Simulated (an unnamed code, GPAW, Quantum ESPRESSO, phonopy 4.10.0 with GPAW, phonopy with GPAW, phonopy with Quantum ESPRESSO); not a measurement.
# TlBr (Pm-3m): converging finite-displacement phonons, part 2 of 2

Which setting is enough for the force constants of TlBr (Pm-3m)?

Quantum ESPRESSO 7.5; DFT PBE, scalar-relativistic, plane waves, JTH PAW pseudopotentials (first level; the others are named where they enter).

So far, highest optical zone-centre mode (no LO-TO term) (cm⁻¹): step 5 (force constants by phonopy, Quantum ESPRESSO PBE (own cell)) 19.2; step 7 (from forces to phonons, k mesh 8×8×8, PBE, phonopy 4.10.0 with GPAW) 19.8.

## 10. Force constants by phonopy, k mesh 2×2×2

Level of this step: DFT PBE, scalar-relativistic, plane waves, GPAW PAW setups (phonopy 4.10.0 with GPAW).

Contents of phonons.py:

```python
import numpy as np
import phonopy

ph = phonopy.load('phonopy_disp.yaml', produce_fc=False, is_nac=False)
f = np.load('forces.npy')
ph.forces = f - f.mean(axis=1, keepdims=True)
ph.produce_force_constants()
ph.symmetrize_force_constants()
ph.run_qpoints([[0, 0, 0]])
print('THz', np.round(ph.qpoints.frequencies[0], 3))
ph.set_irreps([0, 0, 0], degeneracy_tolerance=0.05)
ph.show_irreps()
```

Command:

```bash
> python phonons.py
```

The log of the run:

```text
THz [-2.396 -2.396 -2.396 -0.    -0.     0.   ]

-------------------------------
  Irreducible representations
-------------------------------
q-point: [0. 0. 0.]
Point group: m-3m
Point group at q-point: m-3m

Original rotation matrices:

     1         2         3         4         5         6
 --------  --------  --------  --------  --------  --------
  1  0  0  -1  0  0   0 -1  0   0  1  0  -1  0  0   1  0  0
  0  1  0   0 -1  0   1  0  0  -1  0  0   0 -1  0   0  1  0
  0  0  1   0  0 -1   0  0  1   0  0 -1   0  0  1   0  0 -1

     7         8         9        10        11        12
 --------  --------  --------  --------  --------  --------
[...]
13        14        15        16        17        18
 --------  --------  --------  --------  --------  --------
[...]
37        38        39        40        41        42
[...]
43        44        45        46        47        48
[...]
Transformation matrix:

 1.000  0.000  0.000
 0.000  1.000  0.000
 0.000  0.000  1.000

[...]
C4        S4       C4^2       sgh       C2        sgd
[...]
C4^2       sgh       C2        sgd       C3        S6
[...]
C2        sgd       C3        S6        C4        S4
[...]
C3        S6        C2        sgd       C3        S6
[...]
C4        S4        C3        S6        C4        S4
[...]
C3        S6        C2        sgd       C3        S6
 --------  --------  --------  --------  --------  --------
[...]
C2        sgd       C3        S6        C4        S4
 --------  --------  --------  --------  --------  --------
[...]
0  0 -1   0  0  1   0  0 -1   0  0  1   0  0 -1   0  0  1
  0 -1  0   0  1  0  -1  0  0   1  0  0   0  1  0   0 -1  0

Character table:

  1 (  -2.396): T1u
    ( 3,   0.0) ( 3, 180.0) ( 1,   0.0) ( 1, 180.0) ( 1, 180.0) ( 1,   0.0)
    ( 1,   0.0) ( 1, 180.0) ( 1, 180.0) ( 1,   0.0) ( 1, 180.0) ( 1,   0.0)
    ( 1, 180.0) ( 1,   0.0) ( 1, 180.0) ( 1,   0.0) ( 0,   0.0) ( 0,   0.0)
[...]
4 (  -0.000): T1u
[...]
( 0,   0.0) ( 0,   0.0) ( 1, 180.0) ( 1,   0.0) ( 0,   0.0) ( 0,   0.0)
    ( 1, 180.0) ( 1,   0.0) ( 0,   0.0) ( 0,   0.0) ( 1,   0.0) ( 1, 180.0)
```

The highest optical mode goes from 19 cm⁻¹ in the first run to 80i cm⁻¹ in the same cell. An imaginary mode of 80i cm⁻¹ appears.

## 11. The two compared: Quantum ESPRESSO PBE JTH PAW 40 (own cell) and GPAW PBE 500, k 2x2x2

Worked out from the results:

| Quantity | Value |
| --- | --- |
| root-mean-square difference | 99.16 cm⁻¹ |
| largest difference | 99.16 cm⁻¹ |

Optical modes, paired by symmetry label. Frequencies side by side, by row:

| q (reciprocal lattice) | mode | Quantum ESPRESSO PBE JTH PAW 40 (own cell) (cm⁻¹) | GPAW PBE 500, k 2x2x2 (cm⁻¹) |
| --- | --- | --- | --- |
| 0 0 0 | 4 | 19.23 | -79.93 |
| 0 0 0 | 5 | 19.23 | -79.93 |
| 0 0 0 | 6 | 19.23 | -79.93 |

The largest difference on the solved modes is 99.2 cm⁻¹, 516 % of the first level's highest frequency, on a mode that goes from 19 to 80i cm⁻¹.

## 12. Displaced cells, k mesh 3×3×3

Contents of forces.py:

```python
import os
import numpy as np
from ase.io import read, write
from gpaw import GPAW, PW, FermiDirac
from glob import glob
from ase.parallel import parprint, world

def calculator(label):
    return GPAW(mode=PW(500), xc='PBE', kpts={'size': (3, 3, 3), 'gamma': True}, occupations=FermiDirac(0.01),
                convergence={'forces': 1e-4, 'density': 1e-7}, maxiter=200, txt=label + '.txt')

forces = []
for name in sorted(glob('POSCAR-*')):
    atoms = read(name, format='vasp')
    atoms.calc = calculator(name.replace('POSCAR', 'disp'))
    forces.append(atoms.get_forces())
    parprint(name, 'energy', round(atoms.get_potential_energy(), 6), 'eV  largest force', round(float(abs(forces[-1]).max()), 5), 'eV/A', flush=True)
if world.rank == 0:
    np.save('forces.npy', np.array(forces))
```

Contents of POSCAR:

```
Tl Br
 1.0000000000000000
     4.0373289000000012    0.0000000000000000    0.0000000000000000
     0.0000000000000000    4.0373289000000012    0.0000000000000000
     0.0000000000000000    0.0000000000000000    4.0373289000000012
 Tl  Br 
   1   1
Direct
  0.0000000000000000  0.0000000000000000  0.0000000000000000
  0.5000000000000000  0.5000000000000000  0.5000000000000000
```

Contents of displace.py:

```python
import phonopy
from phonopy.interface.calculator import read_crystal_structure, write_supercells_with_displacements

cell, info = read_crystal_structure('POSCAR', interface_mode='vasp')
ph = phonopy.Phonopy(cell, supercell_matrix=[1, 1, 1], primitive_matrix='P')
ph.generate_displacements(distance=0.02)
write_supercells_with_displacements('vasp', ph.supercell, ph.supercells_with_displacements)
ph.save('phonopy_disp.yaml')
print(len(ph.supercells_with_displacements), 'displaced supercells of', len(ph.supercell), 'atoms')
```

Command:

```bash
> python displace.py
> mpirun -n 2 gpaw python forces.py
```

The log of the run:

```text
POSCAR-001 energy -5.756168 eV  largest force 0.00192 eV/A
POSCAR-002 energy -5.756168 eV  largest force 0.00192 eV/A
```

The largest force component is 0.0019 eV/Å; forces this small want a tight SCF.

## 13. From forces to phonons, k mesh 3×3×3

phonons.py is that of step 10.

Command:

```bash
> python phonons.py
```

The log of the run:

```text
THz [-0.    -0.     0.     0.639  0.639  0.639]

-------------------------------
  Irreducible representations
-------------------------------
q-point: [0. 0. 0.]
Point group: m-3m
Point group at q-point: m-3m

Original rotation matrices:

     1         2         3         4         5         6
 --------  --------  --------  --------  --------  --------
  1  0  0  -1  0  0   0 -1  0   0  1  0  -1  0  0   1  0  0
  0  1  0   0 -1  0   1  0  0  -1  0  0   0 -1  0   0  1  0
  0  0  1   0  0 -1   0  0  1   0  0 -1   0  0  1   0  0 -1

     7         8         9        10        11        12
 --------  --------  --------  --------  --------  --------
[...]
13        14        15        16        17        18
 --------  --------  --------  --------  --------  --------
[...]
37        38        39        40        41        42
[...]
43        44        45        46        47        48
[...]
Transformation matrix:

 1.000  0.000  0.000
 0.000  1.000  0.000
 0.000  0.000  1.000

[...]
C4        S4       C4^2       sgh       C2        sgd
[...]
C4^2       sgh       C2        sgd       C3        S6
[...]
C2        sgd       C3        S6        C4        S4
[...]
C3        S6        C2        sgd       C3        S6
[...]
C4        S4        C3        S6        C4        S4
[...]
C3        S6        C2        sgd       C3        S6
 --------  --------  --------  --------  --------  --------
[...]
C2        sgd       C3        S6        C4        S4
 --------  --------  --------  --------  --------  --------
[...]
0  0 -1   0  0  1   0  0 -1   0  0  1   0  0 -1   0  0  1
  0 -1  0   0  1  0  -1  0  0   1  0  0   0  1  0   0 -1  0

Character table:

  1 (  -0.000): T1u
    ( 3,   0.0) ( 3, 180.0) ( 1,   0.0) ( 1, 180.0) ( 1, 180.0) ( 1,   0.0)
    ( 1,   0.0) ( 1, 180.0) ( 1, 180.0) ( 1,   0.0) ( 1, 180.0) ( 1,   0.0)
    ( 1, 180.0) ( 1,   0.0) ( 1, 180.0) ( 1,   0.0) ( 0,   0.0) ( 0,   0.0)
[...]
4 (   0.639): T1u
[...]
( 0,   0.0) ( 0,   0.0) ( 1, 180.0) ( 1,   0.0) ( 0,   0.0) ( 0,   0.0)
    ( 1, 180.0) ( 1,   0.0) ( 0,   0.0) ( 0,   0.0) ( 1,   0.0) ( 1, 180.0)
```

The highest optical mode goes from 19.2 cm⁻¹ in the first run to 21.3 cm⁻¹ in the same cell.

## 14. The two compared: Quantum ESPRESSO PBE JTH PAW 40 (own cell) and GPAW PBE 500, k 3x3x3

Modes are paired by rank here, not by symmetry.

Worked out from the results:

```
root-mean-square difference : 2.07 cm⁻¹
largest difference          : 2.07 cm⁻¹
```

Mode numbers are those of the first run; the acoustic modes at Γ are left out. Frequencies side by side, by row:

| q (reciprocal lattice) | mode | Quantum ESPRESSO PBE JTH PAW 40 (own cell) (cm⁻¹) | GPAW PBE 500, k 3x3x3 (cm⁻¹) |
| --- | --- | --- | --- |
| 0 0 0 | 4 | 19.23 | 21.3 |
| 0 0 0 | 5 | 19.23 | 21.3 |
| 0 0 0 | 6 | 19.23 | 21.3 |

The largest difference on the solved modes is 2.1 cm⁻¹, 11 % of the first level's highest frequency.

## 15. Displaced cells, k mesh 4×4×4

Changes to forces.py since step 12:

```diff
@@ -8,3 +8,3 @@
 def calculator(label):
-    return GPAW(mode=PW(500), xc='PBE', kpts={'size': (3, 3, 3), 'gamma': True}, occupations=FermiDirac(0.01),
+    return GPAW(mode=PW(500), xc='PBE', kpts={'size': (4, 4, 4), 'gamma': True}, occupations=FermiDirac(0.01),
                 convergence={'forces': 1e-4, 'density': 1e-7}, maxiter=200, txt=label + '.txt')
```

POSCAR is that of step 12.

displace.py is that of step 12.

Command:

```bash
> python displace.py
> mpirun -n 2 gpaw python forces.py
```

The log of the run:

```text
POSCAR-001 energy -5.755687 eV  largest force 0.00077 eV/A
POSCAR-002 energy -5.755687 eV  largest force 0.00077 eV/A
```

The largest force component is 7.7e-4 eV/Å; forces this small want a tight SCF.

## 16. From forces to phonons, k mesh 4×4×4

phonons.py is that of step 13.

Command:

```bash
> python phonons.py
```

The log of the run:

```text
THz [0.    0.    0.    0.401 0.401 0.401]

-------------------------------
  Irreducible representations
-------------------------------
q-point: [0. 0. 0.]
Point group: m-3m
Point group at q-point: m-3m

Original rotation matrices:

     1         2         3         4         5         6
 --------  --------  --------  --------  --------  --------
  1  0  0  -1  0  0   0 -1  0   0  1  0  -1  0  0   1  0  0
  0  1  0   0 -1  0   1  0  0  -1  0  0   0 -1  0   0  1  0
  0  0  1   0  0 -1   0  0  1   0  0 -1   0  0  1   0  0 -1

     7         8         9        10        11        12
 --------  --------  --------  --------  --------  --------
[...]
13        14        15        16        17        18
 --------  --------  --------  --------  --------  --------
[...]
37        38        39        40        41        42
[...]
43        44        45        46        47        48
[...]
Transformation matrix:

 1.000  0.000  0.000
 0.000  1.000  0.000
 0.000  0.000  1.000

Rotation matrices after transformation matrix:

[...]
C4        S4       C4^2       sgh       C2        sgd
[...]
C4^2       sgh       C2        sgd       C3        S6
[...]
C2        sgd       C3        S6        C4        S4
[...]
C3        S6        C2        sgd       C3        S6
[...]
C4        S4        C3        S6        C4        S4
[...]
C3        S6        C2        sgd       C3        S6
 --------  --------  --------  --------  --------  --------
[...]
C2        sgd       C3        S6        C4        S4
 --------  --------  --------  --------  --------  --------
[...]
0  0 -1   0  0  1   0  0 -1   0  0  1   0  0 -1   0  0  1
  0 -1  0   0  1  0  -1  0  0   1  0  0   0  1  0   0 -1  0

Character table:

  1 (  -0.000): T1u
    ( 3,   0.0) ( 3, 180.0) ( 1,   0.0) ( 1, 180.0) ( 1, 180.0) ( 1,   0.0)
    ( 1,   0.0) ( 1, 180.0) ( 1, 180.0) ( 1,   0.0) ( 1, 180.0) ( 1,   0.0)
    ( 1, 180.0) ( 1,   0.0) ( 1, 180.0) ( 1,   0.0) ( 0,   0.0) ( 0,   0.0)
[...]
4 (   0.401): T1u
[...]
( 0,   0.0) ( 0,   0.0) ( 1, 180.0) ( 1,   0.0) ( 0,   0.0) ( 0,   0.0)
    ( 1, 180.0) ( 1,   0.0) ( 0,   0.0) ( 0,   0.0) ( 1,   0.0) ( 1, 180.0)
```

The highest optical mode goes from 19 cm⁻¹ in the first run to 13 cm⁻¹ in the same cell.

## 17. Side by side: Quantum ESPRESSO PBE JTH PAW 40 (own cell) and GPAW PBE 500, k 4x4x4

Numbers from this step:

* root-mean-square difference: 5.84 cm⁻¹
* largest difference: 5.84 cm⁻¹

Optical modes, paired by symmetry label. Frequencies side by side, by row:

| q (reciprocal lattice) | mode | Quantum ESPRESSO PBE JTH PAW 40 (own cell) (cm⁻¹) | GPAW PBE 500, k 4x4x4 (cm⁻¹) |
| --- | --- | --- | --- |
| 0 0 0 | 4 | 19.23 | 13.39 |
| 0 0 0 | 5 | 19.23 | 13.39 |
| 0 0 0 | 6 | 19.23 | 13.39 |

The largest difference on the solved modes is 5.8 cm⁻¹, 30 % of the first level's highest frequency, on a mode that goes from 19 to 13 cm⁻¹.

## 18. Forces on displaced atoms, k mesh 6×6×6

Changes to forces.py since step 15:

```diff
@@ -8,3 +8,3 @@
 def calculator(label):
-    return GPAW(mode=PW(500), xc='PBE', kpts={'size': (4, 4, 4), 'gamma': True}, occupations=FermiDirac(0.01),
+    return GPAW(mode=PW(500), xc='PBE', kpts={'size': (6, 6, 6), 'gamma': True}, occupations=FermiDirac(0.01),
                 convergence={'forces': 1e-4, 'density': 1e-7}, maxiter=200, txt=label + '.txt')
```

POSCAR is that of step 15.

displace.py is that of step 15.

Command:

```bash
> python displace.py
> mpirun -n 2 gpaw python forces.py
```

The log of the run:

```text
POSCAR-001 energy -5.76553 eV  largest force 0.0016 eV/A
POSCAR-002 energy -5.76553 eV  largest force 0.0016 eV/A
```

The largest force component is 0.0016 eV/Å; forces this small want a tight SCF.

## 19. From forces to phonons, k mesh 6×6×6

phonons.py is that of step 16.

Command:

```bash
> python phonons.py
```

The log of the run:

```text
THz [-0.     0.     0.     0.582  0.582  0.582]

-------------------------------
  Irreducible representations
-------------------------------
q-point: [0. 0. 0.]
Point group: m-3m
Point group at q-point: m-3m

Original rotation matrices:

     1         2         3         4         5         6
 --------  --------  --------  --------  --------  --------
  1  0  0  -1  0  0   0 -1  0   0  1  0  -1  0  0   1  0  0
  0  1  0   0 -1  0   1  0  0  -1  0  0   0 -1  0   0  1  0
  0  0  1   0  0 -1   0  0  1   0  0 -1   0  0  1   0  0 -1

     7         8         9        10        11        12
 --------  --------  --------  --------  --------  --------
[...]
13        14        15        16        17        18
 --------  --------  --------  --------  --------  --------
[...]
37        38        39        40        41        42
[...]
43        44        45        46        47        48
[...]
Transformation matrix:

 1.000  0.000  0.000
 0.000  1.000  0.000
 0.000  0.000  1.000

[...]
C4        S4       C4^2       sgh       C2        sgd
[...]
C4^2       sgh       C2        sgd       C3        S6
[...]
C2        sgd       C3        S6        C4        S4
[...]
C3        S6        C2        sgd       C3        S6
[...]
C4        S4        C3        S6        C4        S4
[...]
C3        S6        C2        sgd       C3        S6
 --------  --------  --------  --------  --------  --------
[...]
C2        sgd       C3        S6        C4        S4
 --------  --------  --------  --------  --------  --------
[...]
0  0 -1   0  0  1   0  0 -1   0  0  1   0  0 -1   0  0  1
  0 -1  0   0  1  0  -1  0  0   1  0  0   0  1  0   0 -1  0

Character table:

  1 (  -0.000): T1u
    ( 3,   0.0) ( 3, 180.0) ( 1,   0.0) ( 1, 180.0) ( 1, 180.0) ( 1,   0.0)
    ( 1,   0.0) ( 1, 180.0) ( 1, 180.0) ( 1,   0.0) ( 1, 180.0) ( 1,   0.0)
    ( 1, 180.0) ( 1,   0.0) ( 1, 180.0) ( 1,   0.0) ( 0,   0.0) ( 0,   0.0)
[...]
4 (   0.582): T1u
[...]
( 0,   0.0) ( 0,   0.0) ( 1, 180.0) ( 1,   0.0) ( 0,   0.0) ( 0,   0.0)
    ( 1, 180.0) ( 1,   0.0) ( 0,   0.0) ( 0,   0.0) ( 1,   0.0) ( 1, 180.0)
```

The highest optical mode goes from 19.2 cm⁻¹ in the first run to 19.4 cm⁻¹ in the same cell.

## 20. Side by side: Quantum ESPRESSO PBE JTH PAW 40 (own cell) and GPAW PBE 500, k 6x6x6

Modes are paired by rank here, not by symmetry.

Numbers from this step:

| Item | Value |
| --- | --- |
| root-mean-square difference | 0.17 cm⁻¹ |
| largest difference | 0.17 cm⁻¹ |

Mode numbers are those of the first run; the acoustic modes at Γ are left out. Frequencies side by side, by row:

| q (reciprocal lattice) | mode | Quantum ESPRESSO PBE JTH PAW 40 (own cell) (cm⁻¹) | GPAW PBE 500, k 6x6x6 (cm⁻¹) |
| --- | --- | --- | --- |
| 0 0 0 | 4 | 19.23 | 19.4 |
| 0 0 0 | 5 | 19.23 | 19.4 |
| 0 0 0 | 6 | 19.23 | 19.4 |

The largest difference on the solved modes is 0.17 cm⁻¹, 0.88 % of the first level's highest frequency.

## 21. All levels side by side

Results are set side by side.

Optical modes at the zone centre, no LO-TO term. Levels:

| level | volume (Å³/atom) | highest (cm⁻¹) | median (cm⁻¹) | lowest optical (cm⁻¹) | imaginary modes |
| --- | --- | --- | --- | --- | --- |
| Quantum ESPRESSO PBE JTH PAW 40 (own cell) | 32.9 | 19.2 | 19.2 | 19.2 | 0 |
| GPAW PBE 500, k 8x8x8 | 32.9 | 19.8 | 19.8 | 19.8 | 0 |
| GPAW PBE 500, k 2x2x2 | 32.9 | -79.9 | -79.9 | -79.9 | 3 |
| GPAW PBE 500, k 3x3x3 | 32.9 | 21.3 | 21.3 | 21.3 | 0 |
| GPAW PBE 500, k 4x4x4 | 32.9 | 13.4 | 13.4 | 13.4 | 0 |
| GPAW PBE 500, k 6x6x6 | 32.9 | 19.4 | 19.4 | 19.4 | 0 |

The highest mode spans -79.9 to 21.3 cm⁻¹ over the rows.

## 22. What came out

```
space group after relaxation                                                : Pm-3m
highest and lowest optical mode, Quantum ESPRESSO PBE JTH PAW 40 (own cell) : 19 and 19 cm⁻¹
highest and lowest optical mode, GPAW PBE 500, k 8x8x8                      : 20 and 20 cm⁻¹
highest and lowest optical mode, GPAW PBE 500, k 2x2x2                      : -80 and -80 cm⁻¹
highest and lowest optical mode, GPAW PBE 500, k 3x3x3                      : 21 and 21 cm⁻¹
highest and lowest optical mode, GPAW PBE 500, k 4x4x4                      : 13 and 13 cm⁻¹
highest and lowest optical mode, GPAW PBE 500, k 6x6x6                      : 19 and 19 cm⁻¹
highest optical zone-centre mode (no LO-TO term) (first level)              : 19.2 cm⁻¹
```

**Reading.** Beside k 8x8x8, k 6x6x6 holds all modes within the tolerance of 1 cm⁻¹, while k 2x2x2 moves one by 99.7 cm⁻¹. Against the plane-wave reference k 8x8x8 misses by 3.0 % of its highest frequency (root mean square), an offset that the series doesn't resolve (program, basis, potentials); k 6x6x6 comes nearer, at 0.88 %. With Quantum ESPRESSO PBE the optical modes of TlBr at the zone centre lie at 19 cm⁻¹, so it is stable at Γ. Without the LO-TO term the highest polar mode is the transverse one. Only GPAW PBE 500, k 2x2x2 has imaginary modes at the zone centre. All members share one cell. These are harmonic frequencies at zero temperature: anharmonic shifts and linewidths and thermal expansion are left out. Spin-orbit coupling is left out, which can matter for the heavy elements here.

[Host names and launcher messages were left out of these logs when they were recorded.]

[Logs are printed without paths, hosts, clocks, repeated set-up lines and the standing remarks that a program may print on its own settings, such as how far it seeks lower states.]

[Hosts, paths, dates, database ids (printed as entryN), source tags and the programs' standing remarks are cut or masked in the printed files.]
